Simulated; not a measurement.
All by the program, r2SCAN, independent particles, without spin-orbit coupling, without spin polarisation; meshes and broadenings differ.

Question: Order these by least direct gap, lowest first.
A. BaTe (Fm-3m), 39.7 Å³ an atom
B. Bi2Te3 (R-3m), 33.9 Å³ an atom
C. Ga2O3 (C2/m), 10.4 Å³ an atom
D. Cs2AgBiBr6 (Fm-3m), 35.4 Å³ an atom

Answer: B (0.52 eV), A (2.13 eV), D (2.85 eV), C (3.12 eV).

For reference: Bi2Te3, least direct gap 0.52 eV, ε∞ = 34.78 along the first axis, strongest peak along the first axis at 1.84 eV; BaTe, least direct gap 2.13 eV, ε∞ = 6.04 along the first axis, strongest peak along the first axis at 5.62 eV; Cs2AgBiBr6, least direct gap 2.85 eV, ε∞ = 4.83 along the first axis, strongest peak along the first axis at 3.65 eV; Ga2O3, least direct gap 3.12 eV, ε∞ = 3.68 along the first axis, strongest peak along the first axis at 10.34 eV.

Wall times in the study that this comes from, which may hold more runs than are used here, on shared hosts:

| run | level | formula | atoms | k-mesh | cutoff | dense mesh | hardware | wall time |
| --- | --- | --- | --- | --- | --- | --- | --- | --- |
| SCF and bands | PBE | Bi2Te3 | 5 | 6×6×6 | 420 eV | – | 4 threads of Intel Xeon Platinum 8559C (Emerald Rapids) | 5.9 s |
| SCF and optical response | r2SCAN | Bi2Te3 | 5 | 6×6×6 | 500 eV | 6×6×6 | 4 threads of Intel Xeon Platinum 8559C (Emerald Rapids) | 3.8 min |
| SCF and bands | PBE | BaTe | 2 | 6×6×6 | 420 eV | – | 4 threads of Intel Xeon 6975P-C (Granite Rapids) | 2 s |
| SCF and optical response | r2SCAN | BaTe | 2 | 6×6×6 | 500 eV | 8×8×8 | 4 threads of Intel Xeon 6975P-C (Granite Rapids) | 9.3 s |
| SCF and bands | PBE | Cs2AgBiBr6 | 10 | 4×4×4 | 420 eV | – | 4 threads of Intel Xeon Platinum 8488C (Sapphire Rapids) | 11 s |
| SCF and optical response | r2SCAN | Cs2AgBiBr6 | 10 | 4×4×4 | 500 eV | 4×4×4 | 4 threads of Intel Xeon Platinum 8488C (Sapphire Rapids) | 64 s |
| SCF and bands | PBE | Ga2O3 | 10 | 8×8×4 | 420 eV | – | 4 threads of Arm Neoverse V1 | 13 s |
| SCF and optical response | r2SCAN | Ga2O3 | 10 | 8×8×4 | 500 eV | 8×8×6 | 4 threads of Arm Neoverse V1 | 4.9 min |
